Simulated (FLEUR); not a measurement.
# Collinear magnetic orders of VS2 with FLEUR, part 3 of 4

Wanted: the moments of VS2 and the energy of each order that was tried.

FLEUR MaX-R8.1; PBEsol; all-electron FLAPW, Dirac cores, scalar-relativistic bands.

So far, largest spin moment in the muffin-tin sphere (μB): step 2 (run 1 (ferro +)) 0.628; step 4 (run 3 (antiferro q=(0,0,1/2) +-)) 0.580.

**6. Start 5: no spin polarisation**

Without spin polarisation no moment can form, so the difference from the other runs is what forming moments gains.

The k list default-1 (kpts.xml, not shown) is a Γ-centred 8×8×4 mesh.

Input file inp.xml:

```
<?xml version="1.0" encoding="UTF-8" standalone="no"?>
<fleurInput fleurInputVersion="0.39">
   <comment>
      VS2
   </comment>
   <calculationSetup>
      <cutoffs Kmax="4.36" Gmax="13.1" GmaxXC="13.1" numbands="0"/>
      <scfLoop itmax="90" minDistance="0.00002" maxIterBroyd="15" imix="Anderson" alpha="0.05" precondParam="0.0" spinf="2.0" sdNocoIR="T"/>
      <coreElectrons ctail="T" frcor="F" kcrel="0" coretail_lmax="0"/>
      <xcFunctional name="PBEs" relativisticCorrections="F"/>
      <magnetism jspins="1"/>
      <soc l_soc="F" theta="0.0" phi="0.0" spav="F"/>
      <expertModes spex="0" secvar="F"/>
      <geometryOptimization l_f="F" forcealpha="1.0" forcemix="BFGS" epsdisp="0.00001" epsforce="0.00001"/>
      <ldaU l_linMix="F" mixParam="0.05" spinf="1.0"/>
   </calculationSetup>
   <cell>
      <bzIntegration valenceElectrons="25.0" mode="hist" fermiSmearingEnergy="0.00183747">
         <kPointListSelection listName="default-1"/>
         <xi:include xmlns:xi="http://www.w3.org/2001/XInclude" href="kpts.xml"> </xi:include>
      </bzIntegration>
      <xi:include xmlns:xi="http://www.w3.org/2001/XInclude" href="sym.xml"> </xi:include>
      <bulkLattice scale="1.0">
         <bravaisMatrix>
            <row-1>    6.1787717991218489     0.0000000000377945     0.0000000000000000</row-1>
            <row-2>   -3.0893858995892707     5.3509733421994046     0.0000000000000000</row-2>
            <row-3>    0.0000000000000000     0.0000000000000000    11.2118807228957618</row-3>
         </bravaisMatrix>
      </bulkLattice>
   </cell>
   <atomSpecies>
      <species name="Vanadium (V)" element="V" atomicNumber="23">
         <mtSphere radius="2.63" gridPoints="869" logIncrement="0.014"/>
         <atomicCutoffs lmax="10" lnonsphr="8"/>
         <electronConfig flipSpins="F">
            <coreConfig>(1s1/2) (2s1/2) (2p1/2) (2p3/2)</coreConfig>
            <valenceConfig>(3s1/2) (3p1/2) (3p3/2) (4s1/2) (3d3/2) (3d5/2)</valenceConfig>
            <stateOccupation state="(3d3/2)" spinUp="0.600000" spinDown="0.600000"/>
            <stateOccupation state="(3d5/2)" spinUp="0.900000" spinDown="0.900000"/>
         </electronConfig>
         <energyParameters s="4" p="4" d="3" f="4"/>
         <lo type="SCLO" l="0" n="3" eDeriv="0"/>
         <lo type="SCLO" l="1" n="3" eDeriv="0"/>
      </species>
      <species name="Sulfur (S)" element="S" atomicNumber="16">
         <mtSphere radius="1.72" gridPoints="569" logIncrement="0.02"/>
         <atomicCutoffs lmax="6" lnonsphr="4"/>
         <electronConfig flipSpins="F">
            <coreConfig>(1s1/2) (2s1/2) (2p1/2) (2p3/2)</coreConfig>
            <valenceConfig>(3s1/2) (3p1/2) (3p3/2)</valenceConfig>
            <stateOccupation state="(3p1/2)" spinUp="0.666667" spinDown="0.666667"/>
            <stateOccupation state="(3p3/2)" spinUp="1.333333" spinDown="1.333333"/>
         </electronConfig>
         <energyParameters s="3" p="3" d="3" f="4"/>
      </species>
   </atomSpecies>
   <atomGroups>
      <atomGroup species="Vanadium (V)">
         <relPos label="                   1">.0000000000 .0000000000 .0000000000</relPos>
         <force calculate="T" relaxXYZ="TTT"/>
      </atomGroup>
      <atomGroup species="Sulfur (S)">
         <relPos label="                   2">-1.000/3.000 1.000/3.000 -.2393766700</relPos>
         <relPos label="                   3">1.000/3.000 -1.000/3.000 .2393766700</relPos>
         <force calculate="T" relaxXYZ="TTT"/>
      </atomGroup>
   </atomGroups>
   <output dos="F" band="F" slice="F">
      <bandDOS minEnergy="-.5*Htr" maxEnergy="0.5*Htr" sigma="0.015" storeEVData="T"/>
      <plotting iplot="0" polar="F">
         <plot TwoD="T" vec1="  1.0  0.0  0.0" vec2="  0.0  1.0  0.0" vec3="  0.0  0.0  1.0" zero="  0.0  0.0  0.0" file="plot"/>
      </plotting>
      <moessbauerParams electricFieldGradient="F" isomerShift="F" coreHyperfine="F" valenceHyperfine="F"/>
   </output>
</fleurInput>
```

Input file crystal.txt:

```
VS2
&input film=F cartesian=F /
3.26966522751  0.00000000002  0.00000000000
-1.63483261377  2.83161314888  0.00000000000
0.00000000000  0.00000000000  5.93307177000
1.8897261246
1.0 1.0 1.0

3
23 0.00000000000  0.00000000000  0.00000000000
16 0.66666666667  0.33333333333  0.76062333000
16 0.33333333333  0.66666666667  0.23937667000

&kpt div1=8 div2=8 div3=4 gamma=T /
```

Run with:

```
$ OMP_NUM_THREADS=1 inpgen -f crystal.txt > inpgen.log  # inp.xml is then edited as shown
$ OMP_NUM_THREADS=1 mpirun -n 4 fleur_MPI > fleur.log
```

What it wrote:

```text
[banner, memory and clock lines left out]
Welcome to FLEUR        (www.flapw.de)
      MaX-Release 8.1          (www.max-centre.eu)

 ========== k-point set info ==========
 Selected k-point list: default-1
 k-point list type: mesh
 0 x 0 x 0
 Number of k points: 36

 [... set-up left out ...]
 Iteration:     1   Distance:      11.96079453 me/bohr^3
 Iteration:     2   Distance:      10.02761082 me/bohr^3
 Iteration:     3   Distance:       6.11535310 me/bohr^3
 Iteration:     4   Distance:       9.89187847 me/bohr^3
 Iteration:     5   Distance:       3.48001114 me/bohr^3
[...]
<FermiEnergy value="0.2368444630" units="Htr"/>
         [... left out ...]
         <totalEnergy value="    -1745.5574374661" units="Htr">
            <sumOfEigenvalues value="     -999.1376822705">
               <coreElectrons value="-988.4722653985"/>
               <valenceElectrons value="-10.6654168720"/>
            </sumOfEigenvalues>
         [... left out ...]
            <freeEnergy value="-1745.5584201242"/>
            <extrapolationTo0K value="-1745.5579287952"/>
         </totalEnergy>
         <densityConvergence units="me/bohr^3">
            <chargeDensity spin="1" distance="0.0000086974"/>
         </densityConvergence>
      </iteration>
```

Elapsed: 22 s, on 4 MPI ranks of Arm Neoverse V1, shared host; peak memory 0.23 GiB; 88 s of CPU time.

Numbers from this step:

| Item | Value |
| --- | --- |
| free energy | -47499.0644 eV |
| program's band gap on this mesh (in a metal only a level spacing) | 0.01758 eV |
| final state | non-magnetic (no spin polarisation) |

It lies 13.3 meV a seeded atom over the first start.

**7. An attempt with other settings**

An input with a fault is tried, to see how the program answers.

Input file inp.xml:

```
<?xml version="1.0" encoding="UTF-8" standalone="no"?>
<fleurInput fleurInputVersion="0.39">
   <comment>
      VS2
   </comment>
   <calculationSetup>
      <cutoffs Kmax="4.36" Gmax="13.1" GmaxXC="13.1" numbands="0"/>
      <scfLoop itmax="100" minDistance="0.00002" maxIterBroyd="15" imix="Anderson" alpha="0.05" precondParam="0.0" spinf="2.0" sdNocoIR="T"/>
      <coreElectrons ctail="T" frcor="F" kcrel="0" coretail_lmax="0"/>
      <xcFunctional name="PBEs" relativisticCorrections="F"/>
      <magnetism jspins="2" l_ss="T"/>
      <soc l_soc="F" theta="0.0" phi="0.0" spav="F"/>
      <expertModes spex="0" secvar="F"/>
      <geometryOptimization l_f="F" forcealpha="1.0" forcemix="BFGS" epsdisp="0.00001" epsforce="0.00001"/>
      <ldaU l_linMix="F" mixParam="0.05" spinf="1.0"/>
   </calculationSetup>
   <cell>
      <bzIntegration valenceElectrons="25.0" mode="hist" fermiSmearingEnergy="0.00183747">
         <kPointListSelection listName="default-1"/>
         <xi:include xmlns:xi="http://www.w3.org/2001/XInclude" href="kpts.xml"> </xi:include>
      </bzIntegration>
      <xi:include xmlns:xi="http://www.w3.org/2001/XInclude" href="sym.xml"> </xi:include>
      <bulkLattice scale="1.0">
         <bravaisMatrix>
            <row-1>    6.1787717991218489     0.0000000000377945     0.0000000000000000</row-1>
            <row-2>   -3.0893858995892707     5.3509733421994046     0.0000000000000000</row-2>
            <row-3>    0.0000000000000000     0.0000000000000000    11.2118807228957618</row-3>
         </bravaisMatrix>
      </bulkLattice>
   </cell>
   <atomSpecies>
      <species name="Vanadium (2.001" element="V" atomicNumber="23">
         <mtSphere radius="2.63" gridPoints="869" logIncrement="0.014"/>
         <atomicCutoffs lmax="10" lnonsphr="8"/>
         <electronConfig flipSpins="F">
            <coreConfig>(1s1/2) (2s1/2) (2p1/2) (2p3/2)</coreConfig>
            <valenceConfig>(3s1/2) (3p1/2) (3p3/2) (4s1/2) (3d3/2) (3d5/2)</valenceConfig>
            <stateOccupation state="(3d3/2)" spinUp="0.7005" spinDown="0.4995"/>
            <stateOccupation state="(3d5/2)" spinUp="1.8" spinDown="0.0"/>
         </electronConfig>
         <energyParameters s="4" p="4" d="3" f="4"/>
         <lo type="SCLO" l="0" n="3" eDeriv="0"/>
         <lo type="SCLO" l="1" n="3" eDeriv="0"/>
      </species>
      <species name="Sulfur (S)" element="S" atomicNumber="16">
         <mtSphere radius="1.72" gridPoints="569" logIncrement="0.02"/>
         <atomicCutoffs lmax="6" lnonsphr="4"/>
         <electronConfig flipSpins="F">
            <coreConfig>(1s1/2) (2s1/2) (2p1/2) (2p3/2)</coreConfig>
            <valenceConfig>(3s1/2) (3p1/2) (3p3/2)</valenceConfig>
            <stateOccupation state="(3p1/2)" spinUp="0.666667" spinDown="0.666667"/>
            <stateOccupation state="(3p3/2)" spinUp="1.333333" spinDown="1.333333"/>
         </electronConfig>
         <energyParameters s="3" p="3" d="3" f="4"/>
      </species>
   </atomSpecies>
   <atomGroups>
      <atomGroup species="Vanadium (2.001">
         <relPos label="                   1">.0000000000 .0000000000 .0000000000</relPos>
         <force calculate="T" relaxXYZ="TTT"/>
      </atomGroup>
      <atomGroup species="Sulfur (S)">
         <relPos label="                   2">-1.000/3.000 1.000/3.000 -.2393766700</relPos>
         <relPos label="                   3">1.000/3.000 -1.000/3.000 .2393766700</relPos>
         <force calculate="T" relaxXYZ="TTT"/>
      </atomGroup>
   </atomGroups>
   <output dos="F" band="F" slice="F">
      <bandDOS minEnergy="-.5*Htr" maxEnergy="0.5*Htr" sigma="0.015" storeEVData="T"/>
      <plotting iplot="0" polar="F">
         <plot TwoD="T" vec1="  1.0  0.0  0.0" vec2="  0.0  1.0  0.0" vec3="  0.0  0.0  1.0" zero="  0.0  0.0  0.0" file="plot"/>
      </plotting>
      <moessbauerParams electricFieldGradient="F" isomerShift="F" coreHyperfine="F" valenceHyperfine="F"/>
   </output>
</fleurInput>
```

Input file crystal.txt:

```
VS2
&input film=F cartesian=F /
3.26966522751  0.00000000002  0.00000000000
-1.63483261377  2.83161314888  0.00000000000
0.00000000000  0.00000000000  5.93307177000
1.8897261246
1.0 1.0 1.0

3
23 0.00000000000  0.00000000000  0.00000000000 : 2.001
16 0.66666666667  0.33333333333  0.76062333000
16 0.33333333333  0.66666666667  0.23937667000

&kpt div1=8 div2=8 div3=4 gamma=T /
```

What it wrote:

```text
Welcome to FLEUR        (www.flapw.de)
      MaX-Release 8.1          (www.max-centre.eu)
**************FLEUR-Error*****************
Error message: l_noco=F and l_ss=T is meaningless.
Error from PE:0/4
Other PEs with error messages:
     1-l_noco=F and l_ss=T is meaningless.
     2-l_noco=F and l_ss=T is meaningless.
     3-l_noco=F and l_ss=T is meaningless.
*****************************************

Memory (rank 0): 0.027 GB (peak 0.027 GB)
```

The job ended after 2.5 s (4 MPI ranks; peak memory 0.11 GiB).

The program refused the input before any cycle.

The program's message: “l_noco=F and l_ss=T is meaningless.”

The fault in the input: a spiral without non-collinear spins.

A spiral needs l_noco beside l_ss.

**8. The states side by side**

Free energies are divided by the number of seeded atoms, so that cells of unlike size compare. Wavevectors q in the names are fractions of the primitive cell's reciprocal vectors.

Orders:

| start | final state | typed order kept | energy over the lowest (meV a seeded atom) | largest sphere moment (μB) | net moment (μB a primitive cell) | mesh matched | CPU time (s) |
| --- | --- | --- | --- | --- | --- | --- | --- |
| ferro + | ferromagnetic | yes | 3.472 | 0.6282 | 0.6147 | yes | 231.7 |
| antiferro q=(0,0,1/2) +- | antiferromagnetic | yes | 0 | 0.5804 | 0 | yes | 850.2 |
| no spin polarisation | non-magnetic | - | 16.78 | 0 | 0 | yes | 87.72 |

(Continued in part 4 of 4.)

[Logs and program files are shortened in this print: banners, set-up blocks, solver, clock and traceback lines can be left out without a mark of their own.]

[Logs are printed without paths, hosts, clocks, repeated set-up lines and the standing remarks that a program may print on its own settings, such as how far it seeks lower states.]

[Hosts, paths, dates, database ids (printed as entryN), source tags and the programs' standing remarks are cut or masked in the printed files.]

[Where a cell is said to come from a database of computed structures, the database is the Materials Project.]
